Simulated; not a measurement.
# TePb (Fm-3m) under biaxial strain in the (001) plane

Wanted: the shifts of the zone-centre modes of TePb (Fm-3m) with strain.

Main program and level: unnamed code; DFT PBE, scalar-relativistic, plane waves, PAW; PAW set soft_1.

## (1) The structure

Symmetry: Fm-3m, No. 225, cubic system. The conventional cell has a = 6.462 Å, b = 6.462 Å, c = 6.462 Å, α = 90.00°, β = 90.00°, γ = 90.00°. Te has 6 Pb at 3.23 Å nearest. Nearest to Pb lie 6 Te at 3.23 Å. Farther neighbours and most contacts between anions are not listed.

As a file:

```cif
data_structure
_symmetry_space_group_name_H-M 'P 1'
_symmetry_Int_Tables_number 1
_cell_length_a 4.5693
_cell_length_b 4.5693
_cell_length_c 4.5693
_cell_angle_alpha 60.000
_cell_angle_beta 60.000
_cell_angle_gamma 60.000
_cell_volume 67.46
loop_
_atom_site_label
_atom_site_type_symbol
_atom_site_fract_x
_atom_site_fract_y
_atom_site_fract_z
_atom_site_occupancy
Te1 Te 0.50000 0.50000 0.50000 1
Pb2 Pb 0.00000 0.00000 0.00000 1
```

## (2) Relaxation

Harmonic phonons are second derivatives at a point where the forces vanish, and they are wanted at zero stress, so atoms and cell are relaxed first.

The input, input.yaml:

```yaml
crystal:
  lattice:
    - [0.0, 3.231, 3.231]
    - [3.231, 0.0, 3.231]
    - [3.231, 3.231, 0.0]
  atoms:
    - { symbol: Te, position: [0.5, 0.5, 0.5] }
    - { symbol: Pb, position: [0.0, 0.0, 0.0] }
kpoints:
  mp_grid: { grid: [8, 8, 8] }
hamiltonian:
  xc: pbe
  pseudopotentials: { kind: paw, paw: { folder: soft_1 } }
scf:
  occupations: { method: gaussian, width: 0.02 }
output:
  forces: true
  stress: true
  eigenvalues: true
relax:
  adjacent_minimum: "off"
  f_tol: 0.005
  max_steps: 80
  cell: { stress_tol: 0.05 }
```

Command:

```bash
dft run input.yaml --threads 4 --pin off --max-ram 10240MiB --backend cpu --events-out ev --progress --plain --runs-dir out
```

Numbers of over 12 decimals in the logs are rounded to 6 here.

Log:

```text
Engine: dft, aarch64-unknown-linux-gnu
Pseudopotentials: kind: paw
Pseudopotential: Te, paw, valence charge 16, recommended cutoff 420 eV (normal), soft_1/Te.paw
Pseudopotential: Pb, paw, valence charge 14, recommended cutoff 420 eV (normal), soft_1/Pb.paw
Functional definition: PBE
  parameter kappa = 0.804
  parameter beta = 0.066725
  exchange = pbe_x(kappa = kappa, mu = beta*pi^2/3)
  correlation = pbe_c(beta = beta)
Crystal: 2 atoms, lattice volume = 67.459 Å³
Basis set: ecut = 420 eV, 1363 PW (Γ), exchange–correlation on 64×64×64 points (8 copies of the dense FFT grid, shifted against one another)
Bands: 19, of which v1, the nominal top of the filled ones, is band 15 counted from 1 (14 counted from 0)
Symmetry: 48 space group operations
Space group: Fm-3m (ITA 225), of the structure as read, at distance tolerance 4.1e-5 Å
k-points: 29 of 512
Non-local potential: Te, projectors of the file, l = 0: 2, l = 1: 2, l = 2: 2, l = 3: 1
Non-local potential: Pb, projectors of the file, l = 0: 2, l = 1: 2, l = 2: 2, l = 3: 1
PAW form: soft (Blöchl's): semilocal exchange-correlation on the pseudo side does not see the compensation charge
PAW one-centre angular grid: Te, 590 points (default); XC on 64 Gauss nodes
PAW one-centre angular grid: Pb, 590 points (default); XC on 64 Gauss nodes
Initial density: superposition of atomic densities (chi_scale 0.1, normalization cell, long waves kept (reshape's long-wave potential 0.00 eV rms))
Initial wavefunctions: pseudopotential atomic-orbital guess
Functional: x = pbe(κ = 0.804, μ = 0.219515), c = pbe(β = 0.066725)
SCF iter   1: F=—  HF=-18890.072273 eV  |F-HF|=—  |Δ(HF+E_count)|=         —  Δρ=2.54e-2  dr2=1.23e0  ethr=3.10e-3  ⟨swp⟩=7.8  Hψ=3180  notcnv=0
preconditioner: auto → none  [insulator: Δε(μ)=0.986 eV  Ē_g=14.256 eV  σ=0.020 eV  W_gap=1.00  n_scr=14 (ndim 8)  ℏωp=20.2 eV  f_vac=0.000  D(μ)=0.00/eV (n_scr^D=0)  ε∞_Penn≈3.0]
SCF iter   2: F=—  HF=-18889.708523 eV  |F-HF|=—  |Δ(HF+E_count)|=   3.64e-1  Δρ=8.85e-3  dr2=8.87e-2  ethr=3.10e-3  ⟨swp⟩=3.7  Hψ=1304  notcnv=0
SCF iter   3: F=—  HF=-18889.677529 eV  |F-HF|=—  |Δ(HF+E_count)|=   3.10e-2  Δρ=3.61e-3  dr2=6.64e-3  ethr=2.96e-4  ⟨swp⟩=3.2  Hψ=1369  notcnv=0
SCF iter   4: F=—  HF=-18889.678638 eV  |F-HF|=—  |Δ(HF+E_count)|=   1.11e-3  Δρ=6.49e-4  dr2=2.54e-4  ethr=2.21e-5  ⟨swp⟩=2.1  Hψ=767  notcnv=0
SCF iter   5: F=—  HF=-18889.678693 eV  |F-HF|=—  |Δ(HF+E_count)|=   5.47e-5  Δρ=9.47e-5  dr2=6.51e-6  ethr=8.47e-7  ⟨swp⟩=2.7  Hψ=943  notcnv=0
SCF iter   6: F=—  HF=-18889.678699 eV  |F-HF|=—  |Δ(HF+E_count)|=   6.06e-6  Δρ=2.27e-5  dr2=2.62e-7  ethr=2.17e-8  ⟨swp⟩=2.0  Hψ=854  notcnv=0
SCF iter   7: F=-18889.678700 eV  HF=-18889.678700 eV  |F-HF|=4.94e-9  |Δ(HF+E_count)|=   3.67e-7  Δρ=3.85e-6  dr2=7.74e-9  ethr=3.33e-10  ⟨swp⟩=7.2  Hψ=2802  notcnv=0
SCF 1 converged in 7 iterations: F = -18889.678700 eV  dr2 = 7.74e-9
  greatest PAW one-centre occupation: 0.998 electrons in one spin orbital (limit 2), on the Te atom at site 0 (counted from 0), in its partial waves of l = 2
relax step   1: F+E_penalty+E_count = -18889.67869958 eV  Δ(F+E_penalty+E_count) = +0.000e0 eV  max|allowed force component| = 1.946e-29 eV/Å  Δτ_max = 0.0000 Å  P = +2.143 GPa  Ω = 67.459 Å³  (7 SCF iters, dr2 threshold 1.00e-7 eV, accepted)
Crystal: 2 atoms, lattice volume = 71.874 Å³
Basis set: ecut = 420 eV, 1411 PW (Γ), exchange–correlation on 64×64×64 points (8 copies of the dense FFT grid, shifted against one another)
Initial density: handed on by an earlier stage of this run
Initial wavefunctions: those handed on with the density
iter 1 solved again at ethr=3.44e-6 eV; its pass at ethr=3.10e-3 eV (dr2=1.03e-3 eV) is discarded
SCF iter   1: F=—  HF=-18889.698263 eV  |F-HF|=—  |Δ(HF+E_count)|=         —  Δρ=9.43e-4  dr2=8.59e-4  ethr=3.44e-6  ⟨swp⟩=3.0  Hψ=4453  notcnv=0
preconditioner: auto → none  [insulator: Δε(μ)=0.863 eV  Ē_g=14.543 eV  σ=0.020 eV  W_gap=1.00  n_scr=14 (ndim 8)  ℏωp=19.6 eV  f_vac=0.027  D(μ)=0.00/eV (n_scr^D=0)  ε∞_Penn≈2.8]
SCF iter   2: F=—  HF=-18889.698356 eV  |F-HF|=—  |Δ(HF+E_count)|=   9.23e-5  Δρ=4.47e-4  dr2=1.91e-4  ethr=2.86e-6  ⟨swp⟩=1.4  Hψ=564  notcnv=0
SCF iter   3: F=—  HF=-18889.698455 eV  |F-HF|=—  |Δ(HF+E_count)|=   9.97e-5  Δρ=1.71e-4  dr2=4.59e-5  ethr=6.38e-7  ⟨swp⟩=3.0  Hψ=935  notcnv=0
SCF iter   4: F=—  HF=-18889.698444 eV  |F-HF|=—  |Δ(HF+E_count)|=   1.15e-5  Δρ=3.93e-5  dr2=1.08e-6  ethr=1.53e-7  ⟨swp⟩=2.6  Hψ=879  notcnv=0
SCF iter   5: F=-18889.698444 eV  HF=-18889.698444 eV  |F-HF|=2.89e-8  |Δ(HF+E_count)|=   4.15e-7  Δρ=8.70e-6  dr2=3.31e-8  ethr=6.67e-10  ⟨swp⟩=7.8  Hψ=2733  notcnv=0
SCF 2 converged in 5 iterations: F = -18889.698444 eV  dr2 = 3.31e-8
relax step   2: F+E_penalty+E_count = -18889.69844427 eV  Δ(F+E_penalty+E_count) = -1.974e-2 eV  max|allowed force component| = 1.348e-29 eV/Å  Δτ_max = 0.0000 Å  P = -0.510 GPa  Ω = 71.874 Å³  energy of the carried Pulay correction = -6.504e-4 eV  (5 SCF iters, dr2 threshold 2.00e-7 eV, accepted)
Crystal: 2 atoms, lattice volume = 70.982 Å³
iter 1 solved again at ethr=2.39e-7 eV; its pass at ethr=3.10e-3 eV (dr2=7.18e-5 eV) is discarded
SCF iter   1: F=—  HF=-18889.700124 eV  |F-HF|=—  |Δ(HF+E_count)|=         —  Δρ=1.79e-4  dr2=3.02e-5  ethr=2.39e-7  ⟨swp⟩=3.0  Hψ=3894  notcnv=0
preconditioner: auto → none  [insulator: Δε(μ)=0.836 eV  Ē_g=14.582 eV  σ=0.020 eV  W_gap=1.00  n_scr=14 (ndim 8)  ℏωp=19.7 eV  f_vac=0.019  D(μ)=0.00/eV (n_scr^D=0)  ε∞_Penn≈2.8]
SCF iter   2: F=—  HF=-18889.700128 eV  |F-HF|=—  |Δ(HF+E_count)|=   3.61e-6  Δρ=8.44e-5  dr2=6.54e-6  ethr=1.01e-7  ⟨swp⟩=1.1  Hψ=553  notcnv=0
SCF iter   3: F=—  HF=-18889.700130 eV  |F-HF|=—  |Δ(HF+E_count)|=   2.60e-6  Δρ=2.94e-5  dr2=1.23e-6  ethr=2.18e-8  ⟨swp⟩=2.9  Hψ=964  notcnv=0
SCF iter   4: F=-18889.700130 eV  HF=-18889.700130 eV  |F-HF|=2.37e-9  |Δ(HF+E_count)|=   3.11e-7  Δρ=8.05e-6  dr2=4.60e-8  ethr=6.67e-10  ⟨swp⟩=4.0  Hψ=2798  notcnv=0
SCF 3 converged in 4 iterations: F = -18889.700130 eV  dr2 = 4.60e-8
relax step   3: F+E_penalty+E_count = -18889.70013015 eV  Δ(F+E_penalty+E_count) = -1.686e-3 eV  max|allowed force component| = 1.127e-29 eV/Å  Δτ_max = 0.0000 Å  P = -0.045 GPa  Ω = 70.982 Å³  energy of the carried Pulay correction = -5.244e-4 eV  (4 SCF iters, dr2 threshold 2.00e-7 eV, accepted)
Initial wavefunctions: pseudopotential atomic-orbital guess (no wavefunctions were taken with the density)
iter 1 solved again at ethr=2.93e-7 eV; its pass at ethr=3.10e-3 eV (dr2=8.80e-5 eV) is discarded
SCF iter   1: F=—  HF=-18889.700552 eV  |F-HF|=—  |Δ(HF+E_count)|=         —  Δρ=9.92e-5  dr2=6.61e-7  ethr=2.93e-7  ⟨swp⟩=3.3  Hψ=4758  notcnv=0
preconditioner: auto → none  [insulator: Δε(μ)=0.837 eV  Ē_g=14.581 eV  σ=0.020 eV  W_gap=1.00  n_scr=14 (ndim 8)  ℏωp=19.7 eV  f_vac=0.019  D(μ)=0.00/eV (n_scr^D=0)  ε∞_Penn≈2.8]
SCF iter   2: F=—  HF=-18889.700620 eV  |F-HF|=—  |Δ(HF+E_count)|=   6.75e-5  Δρ=4.80e-5  dr2=1.16e-7  ethr=2.20e-9  ⟨swp⟩=2.0  Hψ=986  notcnv=0
SCF iter   3: F=—  HF=-18889.700640 eV  |F-HF|=—  |Δ(HF+E_count)|=   1.97e-5  Δρ=1.26e-5  dr2=1.12e-8  ethr=3.85e-10  ⟨swp⟩=3.0  Hψ=986  notcnv=0
SCF iter   4: F=—  HF=-18889.700641 eV  |F-HF|=—  |Δ(HF+E_count)|=   1.40e-6  Δρ=1.81e-6  dr2=2.28e-9  ethr=3.75e-11  ⟨swp⟩=2.0  Hψ=841  notcnv=0
SCF iter   5: F=—  HF=-18889.700641 eV  |F-HF|=—  |Δ(HF+E_count)|=   1.35e-8  Δρ=5.41e-7  dr2=5.76e-11  ethr=7.61e-12  ⟨swp⟩=2.4  Hψ=831  notcnv=0
SCF iter   6: F=-18889.700641 eV  HF=-18889.700641 eV  |F-HF|=3.64e-12  |Δ(HF+E_count)|=  9.86e-10  Δρ=4.11e-8  dr2=5.25e-13  ethr=1.00e-12  ⟨swp⟩=7.0  Hψ=2845  notcnv=0
SCF 4 converged in 6 iterations: F = -18889.700641 eV  dr2 = 5.25e-13
relax step   4: F+E_penalty+E_count = -18889.70064095 eV  Δ(F+E_penalty+E_count) = -5.108e-4 eV  max|allowed force component| = 1.814e-29 eV/Å  Δτ_max = 0.0000 Å  P = -0.047 GPa  Ω = 70.982 Å³  stress off target by 4.75e-2 GPa  SCF on the basis re-selected at this cell (its energy is not comparable with the rows above)  (6 SCF iters)
basis re-selected at this cell: Δ(F+E_penalty+E_count) = -5.108e-4 eV, ΔP = -0.003 GPa vs the last step (what re-selecting the basis moved, of the pressure what is left beyond the Pulay correction that the steps carried, after the strain that the cell walked since its last selection, with what the two solves' SCF thresholds leave and, on support functions, any second-order correction that the steps lacked; it is no m [...]
SCF converged after 6 iterations
Free energy (F): -18889.700641 eV
Harris-Foulkes:  -18889.700641 eV  (|F-HF|=3.64e-12)
Internal energy: -18889.700641 eV  (E = F + TS)
E sigma→0 (E₀):  -18889.700641 eV
Fermi energy:    8.396567 eV
--- Per-component energies (eV) ---
  E_band       = -333.077928
  E_kinetic    = 463.139445
  E_local      = -2791.544664  (includes V_loc(G=0)·N_el)
  E_nonlocal   = 371.318901
  E_hartree    = 1263.719569
  E_xc         = -328.126220
  E_vxc        = -239.505807  (∫ρ·V_xc dr)
  E_paw        = -15063.288587  (= ΣΔE_a)
  E_vpaw       = -663.925004  (= ΣTr[D̂ρ^β])
  E_aug_tail   = 0.000081  (compensation charges beyond the density's cutoff)
  E_ewald      = -2804.919165
  E_smearing   = -0.000000  (= −TS)
  E_closure    = 0.000000  (closes the sum)
  Σ components = -18889.700641   (vs F -18889.700641, Δ=0.00e0)
--- Forces (eV/Å), atoms counted from 1 ---
  atom   1  Te     0.00000000    -0.00000000     0.00000000
  atom   2  Pb    -0.00000000     0.00000000     0.00000000
  max |Σ_I F_I| component: 3.52e-29 eV/Å
--- Stress (GPa, compression-positive) ---
       -0.047467      -0.000000      -0.000000
       -0.000000      -0.047467      -0.000000
       -0.000000      -0.000000      -0.047467
  P = ⅓ Tr σ = -0.0475 GPa (-0.475 kbar)
--- Band table (eV; the first three rows and the last of 29) ---
  k-point 0: bands = [... 11 lower, 2.2627, 6.8285, 6.8285, 6.8285, 12.0068, 12.0068, 12.0068, 13.9188]
  k-point 1: bands = [... 11 lower, 1.8967, 6.8659, 6.8659, 7.0196, 11.2707, 11.4583, 11.4583, 13.7636]
  k-point 2: bands = [... 11 lower, 1.0468, 6.9813, 6.9813, 7.3954, 10.1362, 10.4927, 10.4927, 14.0471]
  k-point 28: bands = [... 11 lower, 0.1778, 4.5523, 4.5523, 7.7046, 9.7113, 13.1888, 13.1888, 14.7381]
--- Relaxed structure (3 steps of the walk, 3 accepted, 1 SCFs on fresh bases) ---
  F+E_penalty+E_count = -18889.70064095 eV   max|allowed force component| = 1.814e-29 eV/Å   (the final SCF, on the basis selected at the relaxed cell)
  cell:  # Å, volume = 70.9820 Å³
    - [0, 3.286291, 3.286291]
    - [3.286291, 0, 3.286291]
    - [3.286291, 3.286291, 0]
  atoms:
    - { symbol: Te, position: [0.5, 0.5, 0.5] }
    - { symbol: Pb, position: [0, 0, 0] }
```

Run time: 2.5 s. Hardware: 4 threads of Arm Neoverse V2, shared host; peak memory 0.36 GiB; 8.5 s of CPU time.

Relaxation path:

| step | energy less that of the first step (eV) | largest force component (eV/Å) | pressure (GPa) | volume (Å³) |
| --- | --- | --- | --- | --- |
| 1 | 0.0000 | 0.0000 | 2.14 | 67.46 |
| 2 | -0.0197 | 0.0000 | -0.51 | 71.87 |
| 3 | -0.0214 | 0.0000 | -0.04 | 70.98 |
| 4* | -0.0219 | 0.0000 | -0.05 | 70.98 |

Relaxation steps marked * repeat the geometry before them on a plane-wave basis chosen anew for their cell, so energy and pressure can jump there.

The run keeps the 48 symmetry operations that it works with, so distortions that break them were not tested.

| conventional cell, symmetrised | before | after | change |
| --- | --- | --- | --- |
| a (Å) | 6.462 | 6.573 | +1.7 % |
| b (Å) | 6.462 | 6.573 | +1.7 % |
| c (Å) | 6.462 | 6.573 | +1.7 % |
| volume (Å³/atom) | 33.73 | 35.49 | +5.2 % |

The relaxed structure:

```
Te Pb
1.0
     0.00000    3.28629    3.28629
     3.28629    0.00000    3.28629
     3.28629    3.28629    0.00000
Te Pb
1 1
Cartesian
  3.2863 3.2863 3.2863
  0.0000 0.0000 0.0000
```

Numbers from this step:

```
pressure          : -0.04747 GPa
gap on the k-mesh : 0.8368 eV
volume per atom   : 35.49 Å³
```

In this step the volume went from 33.73 to 35.49 Å³/atom.

## (3) Tight relaxation

A first tight relaxation and response on 8×8×8 k points, not shown, drew a warning on the mesh, so the tight relaxation is repeated on 16×16×16 points.

input.yaml, the sections that differ from step 2:

```yaml
crystal:
  lattice:
    - [0.0, 3.2847099401, 3.2847099401]
    - [3.2847099401, 0.0, 3.2847099401]
    - [3.2847099401, 3.2847099401, 0.0]
  atoms:
    - { symbol: Te, position: [0.5, 0.5, 0.5] }
    - { symbol: Pb, position: [0.0, 0.0, 0.0] }
kpoints:
  mp_grid: { grid: [16, 16, 16] }
scf:
  occupations: { method: fixed }
relax:
  adjacent_minimum: "off"
  f_tol: 0.001
  max_steps: 60
  cell: { stress_tol: 0.01 }
# hamiltonian, output: as in step 2
```

Log:

```text
[...]
Crystal: 2 atoms, lattice volume = 70.880 Å³
Basis set: ecut = 420 eV, 1411 PW (Γ), exchange–correlation on 64×64×64 points (8 copies of the dense FFT grid, shifted against one another)
Bands: 19, of which v1, the nominal top of the filled ones, is band 15 counted from 1 (14 counted from 0)
Symmetry: 48 space group operations
[...]
k-points: 145 of 4096
[...]
k-point 144: bands = [... 11 lower, 0.1956, 4.5647, 4.5647, 7.7243, 9.7323, 13.2122, 13.2122, 14.7627]
--- Relaxed structure (1 steps of the walk, 1 accepted, 1 SCFs on fresh bases) ---
[...]
cell:  # Å, volume = 70.8796 Å³
    - [0.0, 3.2847099401, 3.2847099401]
    - [3.2847099401, 0.0, 3.2847099401]
    - [3.2847099401, 3.2847099401, 0.0]
  atoms:
    - { symbol: Te, position: [0.500000, 0.500000, 0.500000] }
    - { symbol: Pb, position: [0.0, 0.0, 0.0] }
[key lines of the parts left out:]
SCF converged after 6 iterations
Free energy (F): -18889.700690 eV
Fermi energy:    8.000306 eV
P = ⅓ Tr σ = 0.0045 GPa (0.045 kbar)
```

Run time: 6 s. Hardware: 4 threads; peak memory 0.48 GiB.

Little changed from the start: no atom moved by 0.005 Å and no cell edge by 0.1 %.

This step gave:

* pressure: 0.004472 GPa
* gap on the k-mesh: 0.8344 eV
* volume per atom: 35.44 Å³

The forces vanish by symmetry and the pressure is 0.004 GPa, within the tolerances set. The cell now holds 35.44 Å³/atom.

[end of part 1 of 3]

[Logs are printed without paths, hosts, clocks, repeated set-up lines and the standing remarks that a program may print on its own settings, such as how far it seeks lower states.]

[Hosts, paths, dates, database ids (printed as entryN), source tags and the programs' standing remarks are cut or masked in the printed files.]
